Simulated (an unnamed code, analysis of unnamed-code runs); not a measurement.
# V_S (site 2) in Li9S3N (Pm-3m): configuration coordinates and capture (+1/0), part 3 of 3

How strongly does a change of charge at V_S (site 2) couple to the lattice of Li9S3N (Pm-3m)? We take a cell of 208 host atoms with 1 S taken out, with the states relaxed beforehand.

unnamed code; plane-wave PAW DFT, PBEsol; two charge states of a defect supercell on the line between their minima, with what follows for optical transitions and capture.

So far. Step 7 (The coupling): The largest couplings of the defect level to single states of the window: c2 (+1.28 eV) 0.11, c7 (+2.52 eV) 0.033, c3 (+1.83 eV) 0.012, c4 (+2.38 eV) 0.0011, c6 (+2.41 eV) 5.1e-4. Step 8 (Masses of the carriers): Second differences of the edge levels at 0.03 Å⁻¹, averaged as inverse masses over directions and degenerate bands, give 0.37 mₑ for electrons and 0.96 mₑ for holes (no spin–orbit coupling). They enter the Sommerfeld factor and the thermal velocity alone.

## Step 9: Capture of an electron, charge +1 to 0

Level of this step: capture-carriers on PBEsol curves and coupling: multiphonon capture in one effective mode (unnamed code).

The curves, the energy released (gap less level) and the coupling give the rate of capture by emission of many phonons. The lines are broadened by 0.8 of the final state's quantum from a parabola through all points (the command fits its own curves, starred points included); the degeneracy counts equivalent final structures from the two point groups.

Contents of cc1.electron.yaml:

```yaml
curves:
  runs:
    initial: [cc1.qp1_M1.lm0.4.run, cc1.qp1_M1.l0.run, cc1.qp1_M1.l0.5.run, cc1.qp1_M1.l1.run, cc1.qp1_M1.l1.4.run]
    final: [cc1.q0.lm0.4.run, cc1.q0.l0.run, cc1.q0.l0.5.run, cc1.q0.l1.run, cc1.q0.l1.4.run]
energy_released: "1.164 eV"
coupling: 0.0789
coupling_at: final
degeneracy: 1
carrier:
  effective_mass: 0.367
  charge_ratio: -1
  epsilon: 11.18
temperatures: [100, 150, 300, 350, 500, 600]
broadening: "29.8 meV"
```

The run is started by

```bash
> dft capture-carriers cc1.electron.yaml
```

Output:

```text
initial          Q = 1.3284 u^1/2 Å, phonon energy 0.04177 eV, fitted to 0.00173 eV r.m.s.
final            Q = 0.0025 u^1/2 Å, phonon energy 0.03693 eV, fitted to 0.00554 eV r.m.s.
crossing         Q = 4.2614 u^1/2 Å, 1.7956 eV over the initial minimum, past the computed points
off the line     0.0000 u^1/2 Å at the most
volume           2596.80 Å^3
   T (K)   rate (1/s)   Sommerfeld   C (cm^3/s)     σ (cm^2)
   100.0     2.4154e4     1.5266e1   9.5756e-16   8.6028e-23
   150.0     3.9405e4     1.2468e1   1.2758e-15   9.3588e-23
   300.0     5.4979e5     8.8312e0   1.2608e-14   6.5399e-22
   350.0     1.3851e6     8.1831e0   2.9434e-14   1.4135e-21
   500.0     1.6698e7     6.8686e0   2.9783e-13   1.1966e-20
   600.0     6.7787e7     6.2862e0   1.1066e-12   4.0586e-20
note: cc1.q0.l0.run: the other state has another charge; in a polar crystal, type polar_host for the relaxation beyond the cell
```

The job ended after 0.48 s (4 threads of Arm Neoverse V1, shared host).

The same call with one choice changed, at 300 K:

| change | C (cm³/s) | ratio to the first |
| --- | --- | --- |
| none | 1.26e-14 | 1 |
| 1.364 eV released, off the level's value on purpose (wrong on purpose) | 4.10e-19 | 3.3e-5 |
| a broadening of 0.1 phonon quanta (wrong on purpose) | 6.88e-15 | 0.55 |
| a broadening of 0.5 phonon quanta | 7.07e-15 | 0.56 |

## Step 10: Capture of a hole, charge 0 to +1

The curves, the energy released (the level) and the coupling give the rate of capture by emission of many phonons. The lines are broadened by 0.8 of the final state's quantum from a parabola through all points (the command fits its own curves, starred points included); the degeneracy counts equivalent final structures from the two point groups.

Contents of cc1.hole.yaml:

```yaml
curves:
  runs:
    initial: [cc1.q0.lm0.4.run, cc1.q0.l0.run, cc1.q0.l0.5.run, cc1.q0.l1.run, cc1.q0.l1.4.run]
    final: [cc1.qp1_M1.lm0.4.run, cc1.qp1_M1.l0.run, cc1.qp1_M1.l0.5.run, cc1.qp1_M1.l1.run, cc1.qp1_M1.l1.4.run]
energy_released: "1.202 eV"
coupling: 0.000166
coupling_at: initial
degeneracy: 1
carrier:
  effective_mass: 0.964
  charge_ratio: 0
  epsilon: 11.18
temperatures: [150, 250, 300, 350, 500, 700]
broadening: "33.3 meV"
```

The run is started by

```bash
> dft capture-carriers cc1.hole.yaml
```

Output:

```text
initial          Q = 1.3265 u^1/2 Å, phonon energy 0.03693 eV, fitted to 0.00554 eV r.m.s.
final            Q = 0.0007 u^1/2 Å, phonon energy 0.04177 eV, fitted to 0.00173 eV r.m.s.
[...]
off the line     0.0000 u^1/2 Å at the most
volume           2596.80 Å^3
   T (K)   rate (1/s)   Sommerfeld   C (cm^3/s)     σ (cm^2)
   150.0     1.6055e4     1.0000e0   4.1693e-17   4.9567e-24
   250.0     7.9700e4     1.0000e0   2.0697e-16   1.9059e-23
   300.0     1.7112e5     1.0000e0   4.4436e-16   3.7356e-23
   350.0     3.3921e5     1.0000e0   8.8085e-16   6.8556e-23
   500.0     1.6496e6     1.0000e0   4.2838e-15   2.7895e-22
   700.0     6.1894e6     1.0000e0   1.6073e-14   8.8454e-22
note: cc1.qp1_M1.l1.run: the other state has another charge; in a polar crystal, type polar_host for the relaxation beyond the cell
```

The job ended after 0.47 s (4 threads).

## Step 11: Summary of results

- level (plus 1/0) above the valence top: 1.20 eV
- ΔQ: 1.33 amu½ Å
- relaxation energy of charge plus 1: 0.36 eV
- relaxation energy of charge 0: 0.30 eV
- effective phonon of charge 0: 37 meV
- Huang–Rhys factor of charge 0: 8.1
- vertical level, plus 1 to 0: 1.69 eV above the valence top
- vertical level, 0 to plus 1: 0.65 eV above the valence top
- coupling to the filled band states v2 v3 v4: 1.7e-4 eV amu⁻½ Å⁻¹
- coupling to the empty band states c1 c2: 0.079 eV amu⁻½ Å⁻¹

**Reading.** A change of charge +1/0 moves the atoms by ΔQ = 1.33 amu½ Å and the cell's lattice takes up 0.36 eV (charge +1) and 0.30 eV (charge 0). From the lower to the upper state's minimum the largest moves are 0.12 to 0.13 Å, by 8 Li atoms, 2.5 Å from the defect's centre. From the cell's curves alone, an electron falling from the conduction bottom emits at 0.86 eV, and lifting it back takes 1.53 eV. For +1 to 0, the corrected one-particle levels (1.39 and 2.07 eV) miss the vertical level from total energies (1.69 eV) by up to 0.38 eV; PBEsol's curvature in the occupation and the error of the finite-size corrections both go into that miss. For 0 to +1, the corrected one-particle levels (1.17 and 0.26 eV) miss the vertical level from total energies (0.65 eV) by up to 0.53 eV; PBEsol's curvature in the occupation and the error of the finite-size corrections both go into that miss. With the corrections the emission is 0.67 eV, not 0.86: the difference comes from what the ions beyond the cell would take up later and the corrections and alignments at the two structures. The electron coefficient changes by a factor of 0.56 with a broadening of 0.5 phonon quanta. Capture of an electron releases 1.16 eV, and the run prints C = 1.3e-14 cm³/s at 300 K. It leaves out the ions beyond the cell, which in this polar host take up energy too and can raise a small rate by many orders of magnitude, so no verdict rests on it. Along this line the defect level barely couples to the filled band states taken, so the printed hole coefficient (4.4e-16 cm³/s at 300 K) isn't taken as a result: other states of the band, or modes off this line, can couple more. One coordinate stands for all modes. Where the curves cross high up or not at all, a rate falls steeply with the energy released, so the functional's gap error can move it by orders of magnitude. Ions beyond the cell can't answer the change of charge, so relaxation energies and S on the line, which come from uncorrected cell energies, are too small in ionic hosts, in small cells by a factor that can pass two. The runs told in this session's steps took 42 min of wall time together, on 4 threads. Limits: PBEsol makes the gap too small and tends to spread out bound carriers.

[Logs are printed without paths, hosts, clocks, repeated set-up lines and the standing remarks that a program may print on its own settings, such as how far it seeks lower states.]

[Hosts, paths, dates, database ids (printed as entryN), source tags and the programs' standing remarks are cut or masked in the printed files.]

[For some hosts the program warned that the k-mesh of the response run may be too coarse for force constants and the static dielectric constant; such warnings are not shown here.]
